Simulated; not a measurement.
# Mg_Ga (−1) in a 54-atom cell of GaN (F-43m)

Wanted: the geometry of Mg_Ga at charge −1 in GaN (F-43m), and the states that it brings. We take a cell of 54 host atoms with 1 Ga taken out and 1 Mg put in.

Main program and level: unnamed code; plane-wave PAW DFT, r2SCAN; relaxation and single points of a defect supercell at fixed charge in a uniform background.

## (1) Set-up

The cell holds 54 atoms: 26 Ga, 27 N and 1 Mg. Cell: a = 9.542 Å, b = 9.542 Å, c = 9.542 Å, α = 60.0°, β = 60.0°, γ = 60.0°. It derives from GaN (space group F-43m). Nearest the centre at fractional (0.333, 0.667, 0.667): Mg35 at 0.00 Å, N30 at 1.95 Å, N18 at 1.95 Å, N34 at 1.95 Å, N36 at 1.95 Å, Ga33 at 3.18 Å, Ga17 at 3.18 Å, Ga29 at 3.18 Å. The cell carries charge −1.

Coordinates:

```xyz
54
Lattice="0.0000 6.7473 6.7473 6.7473 0.0000 6.7473 6.7473 6.7473 0.0000" Properties=species:S:1:pos:R:3 pbc="T T T"
Ga    0.0000    0.0000    0.0000
N     1.1245    1.1245    1.1245
Ga    2.2491    2.2491    0.0000
N     3.3736    3.3736    1.1245
Ga    4.4982    4.4982    0.0000
N     5.6227    5.6227    1.1245
Ga    2.2491    0.0000    2.2491
N     3.3736    1.1245    3.3736
Ga    4.4982    2.2491    2.2491
N     5.6227    3.3736    3.3736
Ga    6.7473    4.4982    2.2491
N     7.8718    5.6227    3.3736
Ga    4.4982    0.0000    4.4982
N     5.6227    1.1245    5.6227
Ga    6.7473    2.2491    4.4982
N     7.8718    3.3736    5.6227
Ga    8.9964    4.4982    4.4982
N    10.1209    5.6227    5.6227
Ga    0.0000    2.2491    2.2491
N     1.1245    3.3736    3.3736
Ga    2.2491    4.4982    2.2491
N     3.3736    5.6227    3.3736
Ga    4.4982    6.7473    2.2491
N     5.6227    7.8718    3.3736
Ga    2.2491    2.2491    4.4982
N     3.3736    3.3736    5.6227
Ga    4.4982    4.4982    4.4982
N     5.6227    5.6227    5.6227
Ga    6.7473    6.7473    4.4982
N     7.8718    7.8718    5.6227
Ga    4.4982    2.2491    6.7473
N     5.6227    3.3736    7.8718
Ga    6.7473    4.4982    6.7473
N     7.8718    5.6227    7.8718
Mg    8.9964    6.7473    6.7473
N    10.1209    7.8718    7.8718
Ga    0.0000    4.4982    4.4982
N     1.1245    5.6227    5.6227
Ga    2.2491    6.7473    4.4982
N     3.3736    7.8718    5.6227
Ga    4.4982    8.9964    4.4982
N     5.6227   10.1209    5.6227
Ga    2.2491    4.4982    6.7473
N     3.3736    5.6227    7.8718
Ga    4.4982    6.7473    6.7473
N     5.6227    7.8718    7.8718
Ga    6.7473    8.9964    6.7473
N     7.8718   10.1209    7.8718
Ga    4.4982    4.4982    8.9964
N     5.6227    5.6227   10.1209
Ga    6.7473    6.7473    8.9964
N     7.8718    7.8718   10.1209
Ga    8.9964    8.9964    8.9964
N    10.1209   10.1209   10.1209
```

The host's dielectric constants go in as inputs: 6.00 for the electrons alone, 10.56 with the ions, computed on the host (DFPT, PBEsol, on the r2SCAN cell), and a cell off the functional's own equilibrium shifts the ionic part.

The cell's shortest repeat is 9.5 Å.

## (2) Relaxation, r2SCAN

Each atom starts 0.05 Å or so off its site in a random direction: a symmetric start keeps its symmetry, and would miss off-centre moves and Jahn–Teller distortions. Forces are taken on a 2×2×2 shifted mesh. The cell holds 1 electron more than the neutral one, with a uniform background that keeps it neutral on the whole.

The input, qm1.relax/input.yaml:

```yaml
crystal:
  lattice:
    - [0.0, 6.74729083, 6.74729083]
    - [6.74729083, 0.0, 6.74729083]
    - [6.74729083, 6.74729083, 0.0]
  atoms:
    - { symbol: Ga, position: [0.0, 0.0, 0.0] }
    - { symbol: "N", position: [0.08333333, 0.08333333, 0.08333333] }
    - { symbol: Ga, position: [0.0, 0.0, 0.33333333] }
    - { symbol: "N", position: [0.08333333, 0.08333333, 0.41666667] }
    - { symbol: Ga, position: [0.0, 0.0, 0.66666667] }
    - { symbol: "N", position: [0.08333333, 0.08333333, 0.75] }
    - { symbol: Ga, position: [0.0, 0.33333333, 0.0] }
    - { symbol: "N", position: [0.08333333, 0.41666667, 0.08333333] }
    - { symbol: Ga, position: [0.0, 0.33333333, 0.33333333] }
    - { symbol: "N", position: [0.08333333, 0.41666667, 0.41666667] }
    - { symbol: Ga, position: [0.0, 0.33333333, 0.66666667] }
    - { symbol: "N", position: [0.08333333, 0.41666667, 0.75] }
    - { symbol: Ga, position: [0.0, 0.66666667, 0.0] }
    - { symbol: "N", position: [0.08333333, 0.75, 0.08333333] }
    - { symbol: Ga, position: [0.0, 0.66666667, 0.33333333] }
    - { symbol: "N", position: [0.08333333, 0.75, 0.41666667] }
    - { symbol: Ga, position: [0.0, 0.66666667, 0.66666667] }
    - { symbol: "N", position: [0.08333333, 0.75, 0.75] }
    - { symbol: Ga, position: [0.33333333, 0.0, 0.0] }
    - { symbol: "N", position: [0.41666667, 0.08333333, 0.08333333] }
    - { symbol: Ga, position: [0.33333333, 0.0, 0.33333333] }
    - { symbol: "N", position: [0.41666667, 0.08333333, 0.41666667] }
    - { symbol: Ga, position: [0.33333333, 0.0, 0.66666667] }
    - { symbol: "N", position: [0.41666667, 0.08333333, 0.75] }
    - { symbol: Ga, position: [0.33333333, 0.33333333, 0.0] }
    - { symbol: "N", position: [0.41666667, 0.41666667, 0.08333333] }
    - { symbol: Ga, position: [0.33333333, 0.33333333, 0.33333333] }
    - { symbol: "N", position: [0.41666667, 0.41666667, 0.41666667] }
    - { symbol: Ga, position: [0.33333333, 0.33333333, 0.66666667] }
    - { symbol: "N", position: [0.41666667, 0.41666667, 0.75] }
    - { symbol: Ga, position: [0.33333333, 0.66666667, 0.0] }
    - { symbol: "N", position: [0.41666667, 0.75, 0.08333333] }
    - { symbol: Ga, position: [0.33333333, 0.66666667, 0.33333333] }
    - { symbol: "N", position: [0.41666667, 0.75, 0.41666667] }
    - { symbol: Mg, position: [0.33333333, 0.66666667, 0.66666667] }
    - { symbol: "N", position: [0.41666667, 0.75, 0.75] }
    - { symbol: Ga, position: [0.66666667, 0.0, 0.0] }
    - { symbol: "N", position: [0.75, 0.08333333, 0.08333333] }
    - { symbol: Ga, position: [0.66666667, 0.0, 0.33333333] }
    - { symbol: "N", position: [0.75, 0.08333333, 0.41666667] }
    - { symbol: Ga, position: [0.66666667, 0.0, 0.66666667] }
    - { symbol: "N", position: [0.75, 0.08333333, 0.75] }
    - { symbol: Ga, position: [0.66666667, 0.33333333, 0.0] }
    - { symbol: "N", position: [0.75, 0.41666667, 0.08333333] }
    - { symbol: Ga, position: [0.66666667, 0.33333333, 0.33333333] }
    - { symbol: "N", position: [0.75, 0.41666667, 0.41666667] }
    - { symbol: Ga, position: [0.66666667, 0.33333333, 0.66666667] }
    - { symbol: "N", position: [0.75, 0.41666667, 0.75] }
    - { symbol: Ga, position: [0.66666667, 0.66666667, 0.0] }
    - { symbol: "N", position: [0.75, 0.75, 0.08333333] }
    - { symbol: Ga, position: [0.66666667, 0.66666667, 0.33333333] }
    - { symbol: "N", position: [0.75, 0.75, 0.41666667] }
    - { symbol: Ga, position: [0.66666667, 0.66666667, 0.66666667] }
    - { symbol: "N", position: [0.75, 0.75, 0.75] }
  host:
    repeats: [3, 3, 3]
    atoms:
      - { symbol: Ga, position: [0.0, 0.0, 0.0] }
      - { symbol: "N", position: [0.25, 0.25, 0.25] }
total_charge: -1
basis:
  ecutwfc: 500
  xc_grid: 2
hamiltonian:
  xc: r2scan
  pseudopotentials: { kind: paw, paw: { folder: soft_1 } }
kpoints:
  mp_grid: { grid: [2, 2, 2], shift: [0.5, 0.5, 0.5] }
scf:
  occupations: { method: fixed }
  max_iter: 80
output:
  forces: true
  charged_corrections:
    epsilon: 6.0
    static_epsilon: 10.56
    defect_position: [0.333333, 0.666667, 0.666667]
relax:
  f_tol: 0.02
  max_steps: 80
  random_displacement: { amplitude: 0.05, seed: 9600 }
checkpoint:
  write: "../qm1.relax.run"
  compress: false
  write_wavefunctions: true
  write_every: 100000
```

Command:

```
> dft run input.yaml --threads 4 --pin off --max-ram 15073MiB --backend cpu --events-out ev --progress --plain --runs-dir out
```

Numbers of over 12 decimals in the logs are rounded to 6 here.

The program printed:

```text
[... repeated set-up lines and file paths are left out, and long positions are rounded to six places ...]
Engine: dft, aarch64-unknown-linux-gnu
Pseudopotentials: kind: paw
Pseudopotential: Ga, paw, valence charge 13, recommended cutoff 500 eV (meta_gga), soft_1/Ga.paw
Pseudopotential: N, paw, valence charge 5, recommended cutoff 500 eV (meta_gga), soft_1/N.paw
Pseudopotential: Mg, paw, valence charge 10, recommended cutoff 500 eV (meta_gga), soft_1/Mg.paw
Functional definition: r2SCAN
  parameter k0 = 0.174
  parameter k1 = 0.065
  parameter a1 = 4.9479
  exchange = r2scan_x(k0 = k0, k1 = k1, a1 = a1)
  correlation = r2scan_c
Crystal: 54 atoms, lattice volume = 614.353 Å³
Basis set: ecut = 500 eV, 15593 PW (Γ), exchange–correlation on 144×144×144 points (8 copies of the dense FFT grid, shifted against one another)
Bands: 296, of which v1, the nominal top of the filled ones, is band 242 counted from 1 (241 counted from 0)
Symmetry: 1 space group operations
k-points: 4 of 8 (time reversal used)
Non-local potential: Ga, projectors of the file, l = 0: 2, l = 1: 2, l = 2: 3, l = 3: 1
Non-local potential: N, projectors of the file, l = 0: 2, l = 1: 2, l = 2: 1
Non-local potential: Mg, projectors of the file, l = 0: 3, l = 1: 2, l = 2: 1
PAW form: soft (Blöchl's): semilocal exchange-correlation on the pseudo side does not see the compensation charge
PAW frozen core: Ga, regenerated for the run's functional (the file was generated under x = pbe(κ = 0.804, μ = 0.219515), c = pbe(β = 0.066725))
PAW frozen core: N, regenerated for the run's functional (the file was generated under x = pbe(κ = 0.804, μ = 0.219515), c = pbe(β = 0.066725))
PAW frozen core: Mg, regenerated for the run's functional (the file was generated under x = pbe(κ = 0.804, μ = 0.219515), c = pbe(β = 0.066725))
PAW one-centre angular grid: Ga, 590 points (default); XC on 160 Gauss nodes
PAW one-centre angular grid: N, 302 points (default); XC on 160 Gauss nodes
PAW one-centre angular grid: Mg, 302 points (default); XC on 224 Gauss nodes
Initial density: superposition of atomic densities (chi_scale 0.1, normalization cell, long waves kept (reshape's long-wave potential 0.06 eV rms))
Initial wavefunctions: pseudopotential atomic-orbital guess
Functional: x = r2scan, c = r2scan; τ floored in thin density (d = 2e-4 eV/Å³)
SCF iter   1: F=—  HF=-110897.939346 eV  |F-HF|=—  |Δ(HF+E_count)|=         —  Δρ=1.11e-1  dr2=6.78e1  dr2_τ=8.04e0  ethr=3.10e-3  ⟨swp⟩=4.0  Hψ=3142  notcnv=0  defer=196
preconditioner: auto → Resta (q_TF=auto, 2.622 Å⁻¹)  ε∞=4.4  [insulator: Δε(μ)=3.306 eV  Ē_g=17.608 eV  n_scr=168 (ndim 8)  ℏωp=32.7 eV  f_vac=0.000  ε∞_Penn≈4.4]
SCF iter   2: F=—  HF=-110884.644315 eV  |F-HF|=—  |Δ(HF+E_count)|=    1.33e1  Δρ=5.01e-2  dr2=9.13e0  dr2_τ=1.05e0  ethr=3.10e-3  ⟨swp⟩=3.0  Hψ=2272  notcnv=0  defer=204
SCF iter   3: F=—  HF=-110885.920491 eV  |F-HF|=—  |Δ(HF+E_count)|=    1.28e0  Δρ=1.79e-2  dr2=1.51e0  dr2_τ=1.02e-1  ethr=1.89e-3  ⟨swp⟩=3.0  Hψ=1955  notcnv=0  defer=202
SCF iter   4: F=—  HF=-110885.910401 eV  |F-HF|=—  |Δ(HF+E_count)|=   1.01e-2  Δρ=3.24e-3  dr2=5.95e-2  dr2_τ=4.31e-3  ethr=3.13e-4  ⟨swp⟩=2.0  Hψ=1358  notcnv=0  defer=206
SCF iter   5: F=—  HF=-110885.922018 eV  |F-HF|=—  |Δ(HF+E_count)|=   1.16e-2  Δρ=2.43e-3  dr2=1.80e-2  dr2_τ=5.93e-4  ethr=1.23e-5  ⟨swp⟩=2.0  Hψ=2184  notcnv=0  defer=208
SCF iter   6: F=—  HF=-110885.918683 eV  |F-HF|=—  |Δ(HF+E_count)|=   3.34e-3  Δρ=6.39e-4  dr2=2.23e-3  dr2_τ=6.23e-5  ethr=3.71e-6  ⟨swp⟩=2.0  Hψ=1939  notcnv=0  defer=208
SCF iter   7: F=—  HF=-110885.918706 eV  |F-HF|=—  |Δ(HF+E_count)|=   2.38e-5  Δρ=1.77e-4  dr2=1.96e-4  dr2_τ=2.57e-5  ethr=4.61e-7  ⟨swp⟩=2.0  Hψ=2111  notcnv=0  defer=205
SCF iter   8: F=-110885.918684 eV  HF=-110885.918674 eV  |F-HF|=1.00e-5  |Δ(HF+E_count)|=   3.24e-5  Δρ=4.67e-5  dr2=8.54e-6  dr2_τ=6.38e-7  ethr=2.07e-9  ⟨swp⟩=3.0  Hψ=4120  notcnv=0
SCF 1 converged in 8 iterations: F = -110885.918684 eV  dr2 = 8.54e-6
  greatest PAW one-centre occupation: 1.000 electrons in one spin orbital (limit 2), on the Mg atom at site 34 (counted from 0), in its partial waves of l = 0
relax step   1: F+E_penalty+E_count = -110885.91868396 eV  Δ(F+E_penalty+E_count) = +0.000e0 eV  max|allowed force component| = 2.596e0 eV/Å  Δτ_max = 0.0000 Å  (8 SCF iters, dr2 threshold 1.00e-5 eV, accepted)
[... the SCF cycles and remarks between the steps are left out from here to the last step ...]
relax step   2: F+E_penalty+E_count = -110887.21261522 eV  Δ(F+E_penalty+E_count) = -1.294e0 eV  max|allowed force component| = 1.264e0 eV/Å  Δτ_max = 0.0556 Å  (6 SCF iters, dr2 threshold 1.00e-4 eV, accepted)
relax step   3: F+E_penalty+E_count = -110887.66644940 eV  Δ(F+E_penalty+E_count) = -4.538e-1 eV  max|allowed force component| = 4.759e-2 eV/Å  Δτ_max = 0.0482 Å  (6 SCF iters, dr2 threshold 9.99e-5 eV, accepted)
relax step   4: F+E_penalty+E_count = -110887.66645533 eV  Δ(F+E_penalty+E_count) = -5.929e-6 eV  max|allowed force component| = 4.736e-2 eV/Å  Δτ_max = 0.0000 Å  (4 SCF iters, accepted)
SCF iter   1: F=—  HF=-110887.667068 eV  |F-HF|=—  |Δ(HF+E_count)|=         —  Δρ=3.09e-4  dr2=3.76e-4  dr2_τ=1.63e-3  ethr=9.96e-7  ⟨swp⟩=4.0  Hψ=2664  notcnv=0  defer=208
SCF iter   2: F=—  HF=-110887.667226 eV  |F-HF|=—  |Δ(HF+E_count)|=   1.58e-4  Δρ=1.66e-4  dr2=1.13e-4  dr2_τ=2.53e-6  ethr=7.76e-8  ⟨swp⟩=2.0  Hψ=2256  notcnv=0  defer=193
SCF iter   3: F=—  HF=-110887.667218 eV  |F-HF|=—  |Δ(HF+E_count)|=   7.93e-6  Δρ=3.23e-5  dr2=7.49e-6  dr2_τ=1.20e-6  ethr=2.33e-8  ⟨swp⟩=2.0  Hψ=1851  notcnv=0  defer=193
SCF iter   4: F=—  HF=-110887.667153 eV  |F-HF|=—  |Δ(HF+E_count)|=   6.54e-5  Δρ=1.41e-5  dr2=1.23e-6  dr2_τ=1.68e-7  ethr=1.55e-9  ⟨swp⟩=2.0  Hψ=1851  notcnv=0  defer=193
SCF iter   5: F=—  HF=-110887.667153 eV  |F-HF|=—  |Δ(HF+E_count)|=   6.46e-8  Δρ=4.42e-6  dr2=1.66e-7  dr2_τ=6.08e-9  ethr=2.53e-10  ⟨swp⟩=2.0  Hψ=1955  notcnv=0  defer=193
SCF iter   6: F=-110887.667153 eV  HF=-110887.667153 eV  |F-HF|=2.58e-8  |Δ(HF+E_count)|=   6.45e-9  Δρ=1.88e-6  dr2=1.94e-8  dr2_τ=1.80e-9  ethr=2.07e-11  ⟨swp⟩=4.0  Hψ=3992  notcnv=0
SCF 5 converged in 6 iterations: F = -110887.667153 eV  dr2 = 1.94e-8
relax step   5: F+E_penalty+E_count = -110887.66715264 eV  Δ(F+E_penalty+E_count) = -6.973e-4 eV  max|allowed force component| = 1.561e-3 eV/Å  Δτ_max = 0.0045 Å  (6 SCF iters, accepted)
NSCF: frozen V_eff on 4 k-points
the band table was solved once a step of the walk had ended and its energy, with any forces and stress, was formed, with the checks that follow a solve (4605 applications of the Hamiltonian). They found nothing against the state; [...]
iter 1 solved again at ethr=4.02e-12 eV; its pass at ethr=3.10e-3 eV (dr2=1.95e-8 eV) is discarded
SCF iter   1: F=—  HF=-110887.667153 eV  |F-HF|=—  |Δ(HF+E_count)|=         —  Δρ=1.88e-6  dr2=1.94e-8  dr2_τ=1.80e-9  ethr=4.02e-12  ⟨swp⟩=2.0  Hψ=4223  notcnv=0
SCF iter   2: F=-110887.667153 eV  HF=-110887.667153 eV  |F-HF|=4.37e-10  |Δ(HF+E_count)|=   8.32e-9  Δρ=6.93e-7  dr2=3.21e-9  dr2_τ=3.62e-10  ethr=4.00e-12  ⟨swp⟩=3.0  Hψ=3127  notcnv=0
SCF 6 converged in 2 iterations: F = -110887.667153 eV  dr2 = 3.21e-9
NSCF: frozen V_eff on 4 k-points
the band table was solved once a step of the walk had ended and its energy, with any forces and stress, was formed, with the checks that follow a solve (3568 applications of the Hamiltonian). They found nothing against the state; [...]
SCF converged after 2 iterations
Free energy (F): -110887.667153 eV
Harris-Foulkes:  -110887.667153 eV  (|F-HF|=4.37e-10)
Internal energy: -110887.667153 eV  (E = F + TS)
E sigma→0 (E₀):  -110887.667153 eV
Fermi energy:    9.358272 eV
--- Per-component energies (eV) ---
  E_band       = -729.686171
  E_kinetic    = 6472.590085
  E_local      = -38622.708163  (includes V_loc(G=0)·N_el)
  E_nonlocal   = -1148.287034
  E_hartree    = 23986.399929
  E_xc         = -3109.471004
  E_vxc        = -3779.227567  (∫ρ·V_xc dr)
  E_paw        = -56110.395392  (= ΣΔE_a)
  E_vpaw       = -11831.775411  (= ΣTr[D̂ρ^β])
  E_aug_tail   = 0.000455  (compensation charges beyond the density's cutoff)
  E_vtau       = 206.921825  (kinetic-family band-sum trace: ∫τ·v_τ [+ j·A + Jᵃ·Aᵃ] dr)
  E_ewald      = -42337.991872
  E_core_change = -17.804157  (= ΣΔE_core)
  E_smearing   = -0.000000  (= −TS)
  E_closure    = 0.000000  (closes the sum)
  E_deformation_potential = -17.990634  (in the stress; not in F)
  Σ components = -110887.667153   (vs F -110887.667153, Δ=0.00e0)
--- Forces (eV/Å), atoms counted from 1 ---
  atom   1  Ga    -0.00104592    -0.00003892    -0.00011880
  atom   2  N      0.00018661    -0.00025221    -0.00050071
  [... 14 atoms left out ...]
  atom  17  Ga     0.00100880     0.00093879     0.00107544
  atom  18  N      0.00143905    -0.00053371    -0.00111590
  [... 6 atoms left out ...]
  atom  25  Ga    -0.00099248    -0.00131013     0.00118351
  [... 3 atoms left out ...]
  atom  29  Ga     0.00126152     0.00108271     0.00096989
  atom  30  N     -0.00010873     0.00100051    -0.00093608
  [... 2 atoms left out ...]
  atom  33  Ga     0.00119971     0.00113420     0.00082705
  atom  34  N     -0.00031523    -0.00065688     0.00047740
  atom  35  Mg    -0.00154823     0.00010712    -0.00063467
  atom  36  N      0.00112846     0.00078848     0.00050134
  [... 10 atoms left out ...]
  atom  47  Ga     0.00128976    -0.00099827    -0.00139158
  [... 7 atoms left out ...]
  max |Σ_I F_I| component: 1.01e-2 eV/Å
--- Charged-cell corrections in eV (Makov–Payne, q = -1.000 e, ε = 10.560) ---
  F (periodic)     = -110887.667153  (uncorrected; the corrections below are reported, never added to it)
  E_corr1          = +0.231646  (monopole, q²α_M/2εL)
  F Makov-Payne    = -110887.435507  (F + E_corr1; no measured alignment; for a localised charge, not one spread in a band: unchecked)
  no potential alignment in this run, which stands beside a crystal: run the host's input off dft write-host-input, and read the two finished runs by dft place-levels (neither reads a slab, a wire or a sheet, whose cell leaves a vacuum)
--- Band table (eV) ---
  k-point 0: bands = ["-65.8318", "-30.9506", "-30.9505", "-30.9504", [... 288 left out ...] "18.8223", "18.9172", "19.6708", "20.0474"]
  k-point 1: bands = ["-65.8318", "-30.9506", "-30.9505", "-30.9504", [... 288 left out ...] "18.4059", "19.0376", "19.2376", "19.5250"]
  [... further k-points left out ...]
--- Relaxed structure (5 steps of the walk, 5 accepted, 0 SCFs on fresh bases) ---
  F+E_penalty+E_count = -110887.66715264 eV   max|allowed force component| = 1.561e-3 eV/Å
  atoms:
    - { symbol: Ga, position: [0.001138, 0.000100, -0.001012] }
    - { symbol: N, position: [0.084084, 0.083860, 0.082749] }
    [... 14 atoms left out ...]
    - { symbol: Ga, position: [0.000433, 0.668438, 0.667326] }
    - { symbol: N, position: [0.074588, 0.753701, 0.752581] }
    [... 6 atoms left out ...]
    - { symbol: Ga, position: [0.335262, 0.333617, -0.002765] }
    [... 3 atoms left out ...]
    - { symbol: Ga, position: [0.335261, 0.333615, 0.667323] }
    - { symbol: N, position: [0.420521, 0.407775, 0.752578] }
    [... 2 atoms left out ...]
    - { symbol: Ga, position: [0.335264, 0.668439, 0.332501] }
    - { symbol: N, position: [0.420521, 0.753695, 0.406662] }
    - { symbol: Mg, position: [0.334007, 0.667210, 0.666099] }
    - { symbol: N, position: [0.420514, 0.753692, 0.752573] }
    [... 10 atoms left out ...]
    - { symbol: Ga, position: [0.665175, 0.333621, 0.667318] }
    [... 7 atoms left out ...]
```

The job ended after 5.3 min (4 threads of Arm Neoverse V1, shared host; peak memory 5.2 GiB; 21 min of CPU time).

The steps of the relaxation:

| step | energy less that of the first step (eV) | largest force component (eV/Å) |
| --- | --- | --- |
| 1 | 0.0000 | 2.5956 |
| 2 | -1.2939 | 1.2642 |
| 3 | -1.7478 | 0.0476 |
| 4 | -1.7478 | 0.0474 |
| 5 | -1.7485 | 0.0016 |

The atoms that moved most (Å, from the sites as typed, ahead of the random displacement, the mean shift of all atoms taken out):

| atom | dx | dy | dz | length |
| --- | --- | --- | --- | --- |
| N18 | 0.043 | -0.042 | -0.042 | 0.074 |
| N36 | 0.042 | 0.042 | 0.042 | 0.074 |
| N30 | -0.042 | 0.043 | -0.042 | 0.074 |
| N34 | -0.042 | -0.042 | 0.043 | 0.074 |
| Ga31 | -0.007 | -0.007 | 0.017 | 0.019 |
| Ga33 | 0.007 | 0.007 | 0.017 | 0.019 |
| Ga25 | -0.017 | -0.007 | 0.007 | 0.019 |
| Ga23 | -0.007 | 0.017 | -0.007 | 0.019 |

The largest force component ends at 0.0016 eV/Å, within the tolerance of 0.02 eV/Å. The energy fell by 1.75 eV, counted from the randomly displaced start.

Neighbours of Mg35 at the end:

| atom | distance (Å) |
| --- | --- |
| N18 | 2.021 |
| N30 | 2.021 |
| N34 | 2.021 |
| N36 | 2.022 |
| Ga17 | 3.171 |
| Ga33 | 3.171 |
| Ga13 | 3.171 |
| Ga29 | 3.171 |
| Ga5 | 3.171 |
| Ga25 | 3.172 |
| Ga31 | 3.172 |
| Ga21 | 3.172 |
| Ga23 | 3.172 |
| Ga47 | 3.172 |
| Ga51 | 3.172 |
| Ga53 | 3.172 |

(Part 1 of 2 ends here.)

[Logs are printed without paths, hosts, clocks, repeated set-up lines and the standing remarks that a program may print on its own settings, such as how far it seeks lower states.]

[Hosts, paths, dates, database ids (printed as entryN), source tags and the programs' standing remarks are cut or masked in the printed files.]

[A defect's name tells the site on which it was built; relaxed atoms can leave that site.]

[For some hosts the program warned that the k-mesh of the response run may be too coarse for force constants and the static dielectric constant; such warnings are not shown here.]
